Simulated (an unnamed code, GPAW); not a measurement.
# Accuracy in the optics of AsN (model structure)

Settings are changed, step by step, from a base run on AsN (model structure). The cell was made here by substitution or stacking, whether or not such a phase is known. The cell is first relaxed with the unnamed code.

Main program and level: GPAW 26.7.0; DFT, RPBE, plane-wave PAW (GPAW data sets), scalar-relativistic, RPA, optical limit.

### Step 1. Starting point

The cell holds 2 atoms: 1 As and 1 N. Its edges and angles: a = 3.157 Å, b = 3.157 Å, c = 25.879 Å, α = 90.0°, β = 90.0°, γ = 60.0°. All P replaced by N in a single layer of AsP. Vacuum lies along c. The height across the vacuum is the one that the program set for its solve, not the one typed.

Structure file:

```
As N
1.0
     3.15693    0.00000    0.00000
     1.57847    2.73399    0.00000
     0.00000    0.00000   25.87928
As N
1 1
Direct
  0.66667 0.66667 0.35266
  0.00000 0.00000 0.31249
```

### Step 2. Relaxation

Spectra hang on bond lengths, so the cell is first brought to its minimum.

This step: DFT, RPBE, plane-wave PAW, default files, scalar-relativistic, relaxation (unnamed code).

The input, input.yaml:

```yaml
crystal:
  lattice:
    - [3.1569344921, -2.9e-09, 0.0]
    - [1.5784672485, 2.7339854668, 0.0]
    - [0.0, 0.0, 17.21363121]
  atoms:
    - { symbol: As, position: [0.6666666667, 0.6666666667, 0.53019821] }
    - { symbol: "N", position: [0.0, 0.0, 0.46980179] }
  periodic: [true, true, false]
kpoints:
  mp_grid: { grid: [8, 8, 1] }
scf:
  occupations: { method: fermi_dirac, width: 0.05 }
hamiltonian:
  xc: rpbe
output:
  forces: true
  stress: true
  write_density: true
  write_potential: true
  elf: true
  volumetric_format: npy
relax:
  f_tol: 0.02
  max_steps: 50
  cell: {}
```

Started as:

```sh
dft run input.yaml --threads 1 --pin off --max-ram 4096MiB --backend cpu --events-out ev --progress --plain --runs-dir out
```

Numbers of over 12 decimals in the logs are rounded to 6 here.

The program printed:

```text
[...]
F+E_penalty+E_count = -5246.32949786 eV   max|allowed force component| = 1.448e-3 eV/Å   (the final SCF, on the basis selected at the relaxed cell)
  cell:  # Å, volume = 200.2070 Å³
    - [2.988809, -2.711956031683429e-9, 0]
    - [1.494405, 2.588385, 0]
    - [0, 0, 25.879283]
  atoms:
    - { symbol: As, position: [0.666667, 0.666667, 0.351054] }
    - { symbol: N, position: [1.7243445236561624e-17, 2.8170458543833037e-19, 0.314097] }
[key lines of the parts left out:]
SCF converged after 6 iterations
Free energy (F): -5246.329498 eV
Fermi energy:    -5.486844 eV
P = ½ c Tr σ = -0.0055 N/m
```

It took 27 s on 1 thread of Arm Neoverse V1, shared host; peak memory 0.39 GiB.

With the open boundary the program solves in a cell lengthened to 25.9 Å along the normal; volumes below are of that cell.

Relaxation path:

```
step  energy less that of the first step (eV)  largest force component (eV/Å)  volume (Å³)
   1                                   0.0000                          1.5592       223.36
   2                                  -0.1979                          0.5666       212.67
   3                                  -0.2499                          0.1532       194.86
   4                                  -0.2607                          0.0104       201.32
   5                                  -0.2612                          0.0007       200.51
  6*                                  -0.2582                          0.0004       200.51
   7                                  -0.2583                          0.0014       200.21
  8*                                  -0.2583                          0.0014       200.21
```

Relaxation steps marked * repeat the geometry before them on a plane-wave basis chosen anew for their cell, so energy and pressure can jump there.

The run keeps the 6 symmetry operations that it works with, so distortions that break them were not tested.

```
cell as run  before  after  change
      a (Å)   3.157  2.989  -5.3 %
      b (Å)   3.157  2.989  -5.3 %
```

The atoms that moved most (Å, along periodic axes as changes of fractional coordinates times the final cell, across vacuum about the mean position):

```
atom     dx     dy      dz  length
 As1  0.000  0.000  -0.042   0.042
  N2  0.000  0.000   0.042   0.042
```

The relaxed structure:

```
As N
1.0
     2.98881    0.00000    0.00000
     1.49440    2.58838    0.00000
     0.00000    0.00000   25.87928
As N
1 1
Cartesian
  2.9888 1.7256 9.0850
  0.0000 0.0000 8.1286
```

The relaxation ends with a largest force component of 0.0014 eV/Å.

### Step 3. Ground state

The self-consistent density comes first; it also tells whether there is a gap, which decides the occupations and the need for a Drude term.

This step: DFT, RPBE, plane-wave PAW (GPAW data sets), scalar-relativistic, ground state (GPAW 26.7.0).

The cell differs from the one that the last finished run ended in (c 25.879 → 17.214 Å).

The input, gs.py:

```python
from ase import Atoms
from ase.dft.bandgap import bandgap
from gpaw import GPAW, PW, FermiDirac

atoms = Atoms(['As', 'N'],
              cell=[[2.988809006909, -0.000000002707, 0.000000000000],
                    [1.494404505798, 2.588384525689, 0.000000000000],
                    [0.000000000000, 0.000000000000, 17.213631210000]],
              scaled_positions=[[0.666666666667, 0.666666666667, 0.527780197000],
                                [0.000000000000, 0.000000000000, 0.472219803000]],
              pbc=[True, True, False])
atoms.calc = GPAW(mode=PW(500), xc='RPBE', kpts={'size': (9, 9, 1), 'gamma': True},
                  occupations=FermiDirac(0.05), maxiter=150, txt='gs.txt')
print('energy (eV)', atoms.get_potential_energy())
print('Fermi level (eV)', atoms.calc.get_fermi_level())
print('valence electrons', atoms.calc.get_number_of_electrons())
print('gap (eV)', bandgap(atoms.calc, output=None)[0])
print('direct gap (eV)', bandgap(atoms.calc, direct=True, output=None)[0])
atoms.calc.write('gs.gpw')
```

Started as:

```sh
OMP_NUM_THREADS=1 python gs.py
```

The program printed:

```text
__  _  _
 | _ |_)|_||  |
 |__||  | ||/\| - 26.7.0

Versions:
  Python: 3.12.14
  ASE:    3.29.0
  Numpy:  2.5.5
  Scipy:  1.18.1
  Libxc:  7.0.0

Input parameters:
  mode=PW(ecut=500.0),
  kpts=MonkhorstPack(size=(9, 9, 1), gamma=True),
  maxiter=150,
  occupations=Occupations(name='fermi-dirac', width=0.05, fixmagmom=False),
  xc=XC(name='RPBE')

Diagonalizing LCAO Hamiltonian
Converting LCAO to pw mode

[...]
|          6 |         2.493 |     0.000 |
|          7 |         2.493 |     0.000 |

Gap: 2.016 eV
Transition (v -> c):
  (s=0, k=3, n=4, [0.22, 0.22, 0.00]) -> (s=0, k=11, n=5, [0.44, 0.44, 0.00])
Direct/indirect transitions are different
Direct gap: 2.576 eV
Transition at: (s=0, k=6, n=4, [0.33, 0.33, 0.00])
vacuum-level: 2.674  # V

--- standard output ---
energy (eV) -10.580728
Fermi level (eV) -2.767325
valence electrons 10.0
gap (eV) 2.015523
direct gap (eV) 2.575674
[key lines of the parts left out:]
Converged in 10 steps
Free energy:     -10.580728
dipole moment: (-8.825219, -5.095243, 0.092552)  # |e|*Ang
```

Numbers from this step:

* energy: -10.58 eV
* Fermi energy: -2.767 eV
* gap on the k-mesh: 2.016 eV
* direct gap on the mesh: 2.576 eV
* electrons: 10

There is a gap, 2.02 eV on this mesh (points off the mesh can give less), so no carriers' term is needed.

### Step 4. Bands for the response

At the fixed density, many empty bands are solved on the mesh of the response, since the spectrum sums over them.

This step: DFT, RPBE, plane-wave PAW (GPAW data sets), scalar-relativistic, bands at fixed density (GPAW 26.7.0).

The input, nscf.py:

```python
from ase.dft.bandgap import bandgap
from gpaw import GPAW, FermiDirac

calc = GPAW('gs.gpw').fixed_density(kpts={'size': (24, 24, 1), 'gamma': True}, nbands=36, convergence={'bands': 30},
                                    occupations=FermiDirac(0.001), txt='nscf.txt')
print('gap (eV)', bandgap(calc, output=None)[0])
print('direct gap (eV)', bandgap(calc, direct=True, output=None)[0])
print('top band over the Fermi level (eV)', min(calc.get_eigenvalues(kpt=k)[29] for k in range(len(calc.get_ibz_k_points()))) - calc.get_fermi_level())
calc.write('full.gpw', mode='all')
```

Started as:

```sh
OMP_NUM_THREADS=1 python nscf.py
```

The program printed:

```text
Diagonalizing LCAO Hamiltonian
Converting LCAO to pw mode
convergence criteria:
- Maximum integral of absolute [eigenst]ate change: 4e-08 eV^2 / valence electron
maximum number of iterations: 150

SCF iterations
|iter     |      energy | eigst |  dens |
|iter:   1||             | +3.56 |       |
|iter:   2||             | +2.16 |       |
|iter:   3||             | +0.50 |       |
[...]
|iter:  14||             | -6.69 |       |
|iter:  15||             | -7.10 |       |
|iter:  16||             | -7.55c|       |
SCF steps: 16
  __  _  _
 | _ |_)|_||  |
 |__||  | ||/\| - 26.7.0

Versions:
  Python: 3.12.14
  ASE:    3.29.0
  Numpy:  2.5.5
  Scipy:  1.18.1
  Libxc:  7.0.0

Input parameters:
  mode=PW(ecut=500.0),
  convergence={'bands': 30},
  gpts=array([16, 16, 90]),
  kpts=MonkhorstPack(size=(24, 24, 1), gamma=True),
  maxiter=150,
  nbands=36,
  occupations=Occupations(name='fermi-dirac', width=0.001, fixmagmom=False),
  parallel={},
  xc=XC(name='RPBE')

--- standard output ---
gap (eV) 1.967629
direct gap (eV) 2.575674
top band over the Fermi level (eV) 17.956464
```

Read-outs, printed or worked out from the files:

```
gap on the k-mesh : 1.968 eV
```

### Step 5. Dielectric function, RPA

Transitions between filled and empty bands, summed over the zone, give the optical response, so mesh, band count and broadening shape it.

The induced potential is part of this response.

This step: DFT, RPBE, plane-wave PAW (GPAW data sets), scalar-relativistic, RPA, optical limit (GPAW 26.7.0).

The input, df.py:

```python
from gpaw.response.df import DielectricFunction

df = DielectricFunction('full.gpw', frequencies={'type': 'nonlinear', 'domega0': 0.03, 'omega2': 8},
                        ecut=30,
                        eta=0.1,
                        nbands=30,
                        truncation='2D',
                        txt='df.txt')
for direction in ['x', 'z']:
    df.get_polarizability(xc='RPA', direction=direction, filename=f'df_{direction}.csv')
```

Started as:

```sh
OMP_NUM_THREADS=1 python df.py
```

The program printed:

```text
Using integrator: PointIntegrator
NonLinearFrequencyDescriptor(from 0.000 to 44.519 eV, 450 points)
Nonperiodic BCs:  [False False  True]
Using integrator: PointIntegrator
NonLinearFrequencyDescriptor(from 0.000 to 44.519 eV, 450 points)
Nonperiodic BCs:  [False False  True]

Calculating chi0 body with:
    Ground state adapter containing:
    Number of spins: 1
    Number of kpoints: 576
    Number of irreducible kpoints: 61
    Number of completely occupied states: 5
    Number of partially occupied states: 5

    Linear response parametrization:
    q_c: [0.0, 0.0, 0.0]
[...]
Calculating chi0 optical extensions with:
    Ground state adapter containing:
    Number of spins: 1
    Number of kpoints: 576
    Number of irreducible kpoints: 61
    Number of completely occupied states: 5
    Number of partially occupied states: 5

    Linear response parametrization:
    Number of frequency points: 450
    Planewave cutoff: 30.0
    Number of bands: 30
    Number of planewaves: 57
    Broadening (eta): 0.1
Integrating chi0 head and wings.

Symmetries of q_c:
    Direct symmetries (Uq -> q): 6
    Indirect symmetries (TUq -> q): 6
In total 12 allowed symmetries.

61 groups of equivalent kpoints. 89.409722% reduction.

Integral kind: spectral function wings
```

Read-outs, printed or worked out from the files:

| Property | Result |
| --- | --- |
| static polarisability along x | 2.479 Å |
| strongest absorbance peak | 5.699 eV |
| peak absorbance | 19.61 % |

The absorbance of the free sheet, E ∥ x has structure finer than the step of the table below, so its rows give means over 1 eV, whole bins alone (the curve runs from 0 to 17.9 eV). Peaks (eV: height): 4.1: 8.86, 5.7: 19.5, 9.0: 8.96.

Values under the direct gap are tails of Lorentzian lines. Absorbance of the free sheet, E ∥ x against photon energy; means over each step:

```
photon energy (eV)  absorbance of the free sheet, E ∥ x (%)
                 1                                   0.0197
                 2                                    0.221
                 3                                     3.23
                 4                                     6.15
                 5                                     8.24
                 6                                     16.2
                 7                                     11.1
                 8                                     8.06
                 9                                     6.92
                10                                     5.11
                11                                     4.40
                12                                     3.69
                13                                     2.99
                14                                     3.14
                15                                     3.20
                16                                     3.20
                17                                     2.69
```

### Step 6. Broadening, 0.3 eV

Only the lines' width or shape changes, not the transitions.

df.py, as its differences from that of step 5:

```diff
@@ -4,3 +4,3 @@
                         ecut=30,
-                        eta=0.1,
+                        eta=0.3,
                         nbands=30,
@@ -8,3 +8,3 @@
                         txt='df.txt')
-for direction in ['x', 'z']:
+for direction in ['x']:
     df.get_polarizability(xc='RPA', direction=direction, filename=f'df_{direction}.csv')
```

Started as:

```sh
OMP_NUM_THREADS=1 python df.py
```

The program printed:

```text
Using integrator: PointIntegrator
NonLinearFrequencyDescriptor(from 0.000 to 44.519 eV, 450 points)
Nonperiodic BCs:  [False False  True]
Using integrator: PointIntegrator
NonLinearFrequencyDescriptor(from 0.000 to 44.519 eV, 450 points)
Nonperiodic BCs:  [False False  True]

Calculating chi0 body with:
    Ground state adapter containing:
    Number of spins: 1
    Number of kpoints: 576
    Number of irreducible kpoints: 61
    Number of completely occupied states: 5
    Number of partially occupied states: 5

    Linear response parametrization:
    q_c: [0.0, 0.0, 0.0]
[...]
Calculating chi0 optical extensions with:
    Ground state adapter containing:
    Number of spins: 1
    Number of kpoints: 576
    Number of irreducible kpoints: 61
    Number of completely occupied states: 5
    Number of partially occupied states: 5

    Linear response parametrization:
    Number of frequency points: 450
    Planewave cutoff: 30.0
    Number of bands: 30
    Number of planewaves: 57
    Broadening (eta): 0.3
Integrating chi0 head and wings.

Symmetries of q_c:
    Direct symmetries (Uq -> q): 6
    Indirect symmetries (TUq -> q): 6
In total 12 allowed symmetries.

61 groups of equivalent kpoints. 89.409722% reduction.

Integral kind: spectral function wings
```

This step gave:

| Quantity | Value |
| --- | --- |
| static polarisability along x | 2.470 Å |
| strongest absorbance peak | 5.732 eV |
| peak absorbance | 15.43 % |

The runs together. Absorbance of the free sheet against photon energy; read off at these points:

```
photon energy (eV)  base run (%)  broadening, 0.3 eV (%)
              0.00             0                       0
              0.50       0.00373                  0.0110
              1.00        0.0168                  0.0496
              1.50        0.0479                   0.140
              2.00         0.137                   0.379
              2.50         0.985                    1.37
              3.00          3.73                    3.10
              3.50          4.33                    4.56
              4.00          8.52                    6.45
              4.07          8.83                    6.41
              4.50          3.80                    5.10
              5.00          5.69                    7.57
              5.50          17.5                    14.5
              5.71          19.5                    15.4
              6.00          15.9                    14.6
              6.50          12.8                    12.6
              7.00          11.2                    10.9
              7.50          8.79                    9.41
              8.00          8.31                    8.27
              8.50          6.43                    7.25
              9.00          8.93                    7.38
              9.50          5.39                    5.92
             10.00          5.48                    5.45
             10.50          4.38                    4.94
             11.00          4.34                    4.58
             11.50          4.18                    4.21
             12.00          3.03                    3.67
             12.50          3.68                    3.60
             13.00          3.12                    3.21
             13.50          2.37                    2.89
             14.00          3.25                    3.28
             14.50          3.25                    3.35
             15.00          3.17                    3.25
             15.50          3.59                    3.41
             16.00          3.29                    3.21
             16.50          2.36                    2.68
             17.00          2.87                    2.78
             17.50          2.82                    2.73
```

The static polarisability goes from 2.48 to 2.47 Å and the strongest peak goes from 5.70 to 5.73 eV.

(Continued in part 2 of 2.)

[Machine, clock and banner lines and Python warnings are left out of the logs.]

[Logs are printed without paths, hosts, clocks, repeated set-up lines and the standing remarks that a program may print on its own settings, such as how far it seeks lower states.]

[Hosts, paths, dates, database ids (printed as entryN), source tags and the programs' standing remarks are cut or masked in the printed files.]
